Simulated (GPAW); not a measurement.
Consider CaSi2 (P-3m1).

```xyz
3
Lattice="3.8500 0.0000 0.0000 -1.9250 3.3342 0.0000 0.0000 0.0000 5.2000" Properties=species:S:1:pos:R:3 pbc="T T T"
Ca    0.0000    0.0000    0.0000
Si    1.9250    1.1114    3.1200
Si    0.0000    2.2228    2.0800
```

Absorber: atom 2, with 3 Si at 2.45 Å and 3 Ca at 3.04 Å (distorted octahedral, site symmetry 3m). Method: GPAW, LDA, excited-electron core hole (neutral cell), 9-atom cell with 6.5 Å between holes, 4×4×4 k points, dipole transitions, Gaussian full width 0.9 eV up to 4 eV, rising linearly to 3.5 eV at 25 eV.

Q: Predict the near-edge structure at the Si K edge.

Main maxima up to 24 eV above the zero (height): 0.9 eV (1.78), 4.1 eV (1.36), 8.3 eV (1.09), 10.3 eV (1.07) and 19.3 eV (0.84). A K edge sees empty p states on the absorber. The total-energy difference is 1843.49 eV. One term is added: -14.86 eV, since the hole is spin-paired here and a spin-polarised one costs that much less in the free atom (computed apart). The photon energy is then 1828.63 eV. The tabulated edge of the element is 1839 eV. The functional leaves an error in such absolute values: in the free atom LDA prices this hole 7.8 eV below PBE (computed apart), and PBE is itself good to a few eV.

The Si K spectrum (energy from the lowest empty level; intensity scaled to a mean of 1 over the first 20 eV; polarised curves are means over the symmetry-equivalent atoms):

```tsv
E (eV)	isotropic	ε ⊥ c	ε ∥ c
-2.00	0.00	0.00	0.00
-1.25	0.00	0.00	0.00
-0.50	0.10	0.09	0.10
0.25	1.14	1.18	1.05
1.00	1.77	1.92	1.47
1.75	1.26	1.38	1.01
2.50	0.84	0.96	0.62
3.25	1.05	1.08	1.01
4.00	1.35	1.26	1.54
4.75	1.28	1.14	1.57
5.50	1.18	1.03	1.48
6.25	1.09	1.11	1.06
7.00	1.09	1.15	0.97
7.75	1.07	1.10	1.02
8.50	1.09	1.15	0.96
9.25	1.00	1.14	0.73
10.00	1.05	1.15	0.84
10.75	1.04	1.07	0.99
11.50	0.91	0.93	0.89
12.25	0.83	0.85	0.78
13.00	0.79	0.80	0.78
13.75	0.78	0.78	0.80
14.50	0.79	0.78	0.82
15.25	0.79	0.78	0.80
16.00	0.76	0.77	0.74
16.75	0.74	0.77	0.68
17.50	0.76	0.79	0.69
18.25	0.80	0.84	0.73
19.00	0.83	0.87	0.76
19.75	0.83	0.87	0.77
20.50	0.82	0.83	0.80
21.25	0.81	0.79	0.85
22.00	0.79	0.74	0.89
22.75	0.75	0.68	0.90
23.50	0.69	0.62	0.85
24.25	0.65	0.58	0.79
25.00	0.62	0.57	0.72
25.75	0.63	0.59	0.69
26.50	0.66	0.64	0.69
27.25	0.70	0.70	0.70
28.00	0.75	0.76	0.72
```

The mesh is coarse (0.29 Å⁻¹ between points), so small maxima may be mesh ripples. The structure is a published determination, not relaxed.

Wall times of the underlying runs (GPAW, LDA, CaSi2, cutoff 430 eV), all on 2 MPI ranks of Arm Neoverse V1, shared host:

| run | atoms | k-mesh | spectrum's k-mesh | empty bands | core hole | wall time |
| --- | --- | --- | --- | --- | --- | --- |
| SCF | 3 | 7×7×5 | – | – | – | 12 s |
| core-level spectrum | 9 | 4×4×4 | 4×4×4 | 122 | XCH | 5.3 min |

[Banner, clock and machine lines of the logs are left out without a mark of their own.]

[Logs are printed without paths, hosts, clocks, repeated set-up lines and the standing remarks that a program may print on its own settings, such as how far it seeks lower states.]

[Hosts, paths, dates, database ids (printed as entryN), source tags and the programs' standing remarks are cut or masked in the printed files.]

[Lists of maxima count a maximum above −3 eV only where it reaches 4 % of the highest in the window and stands out from its surroundings by 2 % of it (1.5 % where it reaches 55 %); shoulders and weaker maxima are passed over, and of the rest the first, up to two pre-edge ones and the few strongest are named.]
